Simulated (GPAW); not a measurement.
# TiB2: convergence and level of theory in optics

How far do the settings move the optical read-outs of TiB2?

Program: GPAW 26.7.0. Level of theory: DFT, PBE, plane-wave PAW (GPAW data sets), scalar-relativistic, RPA, optical limit. Results are calculated unless marked as measured.

This is a report of a sequence of runs, with most program output left out.

## (1) The structure

It takes space group P6/mmm (No. 191, hexagonal). Conventional cell: a = 3.029 Å, b = 3.029 Å, c = 3.228 Å, α = 90.00°, β = 90.00°, γ = 120.00°. Nearest to Ti lie 12 B at 2.38 Å. B has 3 B at 1.75 Å and 6 Ti at 2.38 Å nearest. Farther neighbours are not listed.

As a file:

```cif
data_structure
_symmetry_space_group_name_H-M 'P 1'
_symmetry_Int_Tables_number 1
_cell_length_a 3.0292
_cell_length_b 3.0292
_cell_length_c 3.2284
_cell_angle_alpha 90.000
_cell_angle_beta 90.000
_cell_angle_gamma 120.000
_cell_volume 25.66
loop_
_atom_site_label
_atom_site_type_symbol
_atom_site_fract_x
_atom_site_fract_y
_atom_site_fract_z
_atom_site_occupancy
Ti1 Ti 0.00000 0.00000 0.00000 1
B2 B 0.66667 0.33333 0.50000 1
B3 B 0.33333 0.66667 0.50000 1
```

## (2) Ground state

First the ground state: is it a metal or has it a gap?

This step: DFT, PBE, plane-wave PAW (GPAW data sets), scalar-relativistic, ground state (GPAW 26.7.0).

The input, gs.py:

```python
from ase import Atoms
from ase.dft.bandgap import bandgap
from gpaw import GPAW, PW, FermiDirac

atoms = Atoms(['Ti', 'B', 'B'],
              cell=[[3.029199999975, 0.000000000000, 0.000000000000],
                    [-1.514599999987, 2.623364153122, 0.000000000000],
                    [0.000000000000, 0.000000000000, 3.228400000000]],
              scaled_positions=[[0.000000000000, 0.000000000000, 0.000000000000],
                                [0.666666666667, 0.333333333333, 0.500000000000],
                                [0.333333333333, 0.666666666667, 0.500000000000]],
              pbc=[True, True, True])
atoms.calc = GPAW(mode=PW(400), xc='PBE', kpts={'size': (8, 8, 7), 'gamma': True},
                  occupations=FermiDirac(0.05), maxiter=150, txt='gs.txt')
print('energy (eV)', atoms.get_potential_energy())
print('Fermi level (eV)', atoms.calc.get_fermi_level())
print('valence electrons', atoms.calc.get_number_of_electrons())
print('gap (eV)', bandgap(atoms.calc, output=None)[0])
print('direct gap (eV)', bandgap(atoms.calc, direct=True, output=None)[0])
atoms.calc.write('gs.gpw')
```

On the command line:

```bash
$ OMP_NUM_THREADS=1 python gs.py
```

It took 4.1 s on 1 thread of Intel Xeon 6975P-C (Granite Rapids), shared host; peak memory 0.13 GiB.

Numbers from this step:

- energy: -23.14 eV
- Fermi energy: 11.54 eV
- electrons: 18

There are states at the Fermi level within the smearing, so the occupations stay smeared and the carriers get a Drude term.

## (3) Dielectric function, RPA

Local fields let the induced charge screen the field inside the cell, which as a rule lowers ε, most along directions where the density is uneven.

This step: DFT, PBE, plane-wave PAW (GPAW data sets), scalar-relativistic, RPA, optical limit (GPAW 26.7.0).

The input, df.py:

```python
from gpaw.response.df import DielectricFunction

df = DielectricFunction('full.gpw', frequencies={'type': 'nonlinear', 'domega0': 0.03, 'omega2': 8},
                        ecut=80,
                        eta=0.1,
                        nbands=25,
                        rate=0.1,
                        txt='df.txt')
for direction in ['x', 'z']:
    df.get_dielectric_function(xc='RPA', direction=direction, filename=f'df_{direction}.csv')
```

On the command line:

```bash
$ OMP_NUM_THREADS=1 python df.py
```

It took 12 s on 1 thread; peak memory 0.31 GiB.

Sum at mesh points, not converged in k. Im ε against photon energy; read off at these points:

| photon energy (eV) | E ∥ x | E ∥ z |
| --- | --- | --- |
| 0.50 | 45.7 | 41.6 |
| 0.91 | 46.0 | 36.6 |
| 1.00 | 43.4 | 32.9 |
| 1.50 | 26.2 | 26.9 |
| 2.00 | 19.5 | 25.1 |
| 2.50 | 14.9 | 15.6 |
| 3.00 | 12.4 | 15.5 |
| 3.50 | 9.90 | 11.7 |
| 4.00 | 9.13 | 11.3 |
| 4.50 | 7.54 | 11.3 |
| 5.00 | 5.76 | 10.2 |
| 5.50 | 6.51 | 9.07 |
| 6.00 | 7.18 | 7.34 |
| 6.50 | 6.40 | 6.48 |
| 7.00 | 6.31 | 6.24 |
| 7.50 | 6.87 | 7.85 |
| 8.00 | 7.79 | 9.79 |
| 8.50 | 7.11 | 8.42 |
| 9.00 | 5.52 | 4.36 |
| 9.50 | 5.58 | 3.22 |
| 10.00 | 5.47 | 2.79 |
| 10.50 | 4.99 | 2.48 |
| 11.00 | 4.81 | 3.20 |
| 11.50 | 5.43 | 3.19 |
| 12.00 | 4.68 | 2.87 |
| 12.50 | 3.45 | 3.27 |
| 13.00 | 3.21 | 2.05 |
| 13.50 | 2.19 | 1.94 |
| 14.00 | 2.18 | 1.29 |
| 14.50 | 1.92 | 1.46 |
| 15.00 | 1.42 | 1.11 |
| 15.50 | 1.34 | 1.04 |
| 16.00 | 1.29 | 0.990 |
| 16.50 | 0.893 | 0.863 |
| 17.00 | 0.895 | 0.773 |
| 17.50 | 0.864 | 0.740 |
| 18.00 | 0.678 | 0.683 |
| 18.50 | 0.613 | 0.674 |
| 19.00 | 0.593 | 0.691 |
| 19.50 | 0.637 | 0.724 |

The most distinct maxima of the Im ε (E ∥ x) lie at 0.91 and 1.56 eV, the highest at 0.911 eV. 

## (4) Tetrahedron sum

Another way to do the sum over the zone.

Edit df.py of step 3 so:

```diff
@@ -6,5 +6,6 @@
                         nbands=25,
+                        integrationmode='tetrahedron integration',
                         rate=0.1,
                         txt='df.txt')
-for direction in ['x', 'z']:
+for direction in ['x']:
     df.get_dielectric_function(xc='RPA', direction=direction, filename=f'df_{direction}.csv')
```

On the command line:

```bash
$ OMP_NUM_THREADS=1 python df.py
```

The job ended after 11 s (1 thread; peak memory 0.31 GiB).

The tetrahedron sum gives smoother curves; where it departs from the point sum, at least one of the two isn't converged on this mesh.

The runs together. Table of Im ε by photon energy; read off at these points:

```
photon energy (eV)  base run  tetrahedron sum
              0.50      45.7             47.0
              0.91      46.0             51.3
              1.00      43.4             50.9
              1.50      26.2             39.4
              2.00      19.5             25.4
              2.50      14.9             16.9
              3.00      12.4             12.5
              3.50      9.90             10.4
              4.00      9.13             7.87
              4.50      7.54             5.73
              5.00      5.76             5.08
              5.50      6.51             5.60
              6.00      7.18             6.62
              6.50      6.40             6.17
              7.00      6.31             6.24
              7.50      6.87             7.15
              8.00      7.79             8.77
              8.50      7.11             7.93
              9.00      5.52             4.63
              9.50      5.58             3.59
             10.00      5.47             3.99
             10.50      4.99             3.98
             11.00      4.81             4.00
             11.50      5.43             3.94
             12.00      4.68             4.51
             12.50      3.45             4.44
             13.00      3.21             3.54
             13.50      2.19             3.10
             14.00      2.18             2.62
             14.50      1.92             2.27
             15.00      1.42             1.83
             15.50      1.34             1.42
             16.00      1.29             1.20
             16.50     0.893            0.998
             17.00     0.895            0.873
             17.50     0.864            0.764
             18.00     0.678            0.720
             18.50     0.613            0.672
             19.00     0.593            0.651
             19.50     0.637            0.620
```

## (5) Carrier damping, 0.01 eV

The carriers' scattering rate is a typed number in the Drude term.

Edit df.py of step 4 so:

```diff
@@ -6,4 +6,3 @@
                         nbands=25,
-                        integrationmode='tetrahedron integration',
-                        rate=0.1,
+                        rate=0.01,
                         txt='df.txt')
```

On the command line:

```bash
$ OMP_NUM_THREADS=1 python df.py
```

The job ended after 12 s (1 thread; peak memory 0.3 GiB).

The Im ε has structure finer than the step of the table below, so its rows give means over 1 eV, whole bins alone (the curve runs from 0.305 to 19.9 eV). Peaks (eV: height): carrier damping, 0.01 eV 0.9: 43.5.

The runs together. Table of Im ε by photon energy; means over each step:

```
photon energy (eV)  base run  carrier damping, 0.01 eV
                 1      36.6                      33.4
                 2      20.2                      20.0
                 3      12.2                      12.2
                 4      9.04                      9.01
                 5      6.43                      6.42
                 6      6.99                      6.98
                 7      6.08                      6.07
                 8      7.61                      7.60
                 9      5.63                      5.63
                10      5.44                      5.44
                11      4.93                      4.92
                12      4.83                      4.83
                13      2.95                      2.95
                14      2.12                      2.12
                15      1.54                      1.54
                16      1.19                      1.19
                17     0.884                     0.883
                18     0.706                     0.705
                19     0.620                     0.619
```

## (6) ALDA kernel

ALDA on top of RPA lets exchange and correlation respond too.

This step: DFT, PBE, plane-wave PAW (GPAW data sets), scalar-relativistic, linear-response TDDFT with the ALDA kernel, optical limit (GPAW 26.7.0).

The input, df.py:

```python
from gpaw.response.df import DielectricFunction

df = DielectricFunction('full.gpw', frequencies={'type': 'nonlinear', 'domega0': 0.03, 'omega2': 8},
                        ecut=80,
                        eta=0.1,
                        nbands=25,
                        rate=0.1,
                        txt='df.txt')
for direction in ['x']:
    df.get_dielectric_function(xc='ALDA', direction=direction, filename=f'df_{direction}.csv')
```

On the command line:

```bash
$ OMP_NUM_THREADS=1 python df.py
```

It took 15 s on 1 thread; peak memory 0.53 GiB.

The runs together. Im ε against photon energy; read off at these points:

```csv
photon energy (eV),base run,ALDA kernel
0.50,45.7,45.7
0.91,46.0,46.1
1.00,43.4,43.5
1.50,26.2,26.4
2.00,19.5,19.7
2.50,14.9,15.1
3.00,12.4,12.6
3.50,9.90,10.1
4.00,9.13,9.31
4.50,7.54,7.74
5.00,5.76,5.96
5.50,6.51,6.79
6.00,7.18,7.51
6.50,6.40,6.59
7.00,6.31,6.52
7.50,6.87,7.06
8.00,7.79,7.98
8.50,7.11,7.07
9.00,5.52,5.60
9.50,5.58,5.83
10.00,5.47,5.69
10.50,4.99,5.21
11.00,4.81,5.07
11.50,5.43,5.75
12.00,4.68,4.73
12.50,3.45,3.40
13.00,3.21,3.14
13.50,2.19,2.16
14.00,2.18,2.16
14.50,1.92,1.88
15.00,1.42,1.37
15.50,1.34,1.31
16.00,1.29,1.23
16.50,0.893,0.852
17.00,0.895,0.874
17.50,0.864,0.815
18.00,0.678,0.641
18.50,0.613,0.582
19.00,0.593,0.577
19.50,0.637,0.588
```

## (7) Summary of results

The carriers' damping of 0.1 eV is typed, not computed; it shapes the response at the lowest energies. In this version of GPAW the matrix elements of the optical limit are incomplete, which can lower ε − 1 by up to a tenth where first-row anions or d states rule, and shift it by more in d metals. GPAW's carrier term has the form −ωp²/(ω + i·rate)², which damps like twice the rate and fails at low energy, so the curves leave the lowest energies out. In the base run the sum runs over mesh points 0.13 Å⁻¹ apart with no interpolation, so peaks are partly noise of the mesh, and the Drude plasma energy, a sum over the Fermi surface, isn't converged.

[Machine, clock and banner lines and Python warnings are left out of the logs.]

[Logs are printed without paths, hosts, clocks, repeated set-up lines and the standing remarks that a program may print on its own settings, such as how far it seeks lower states.]

[Hosts, paths, dates, database ids (printed as entryN), source tags and the programs' standing remarks are cut or masked in the printed files.]
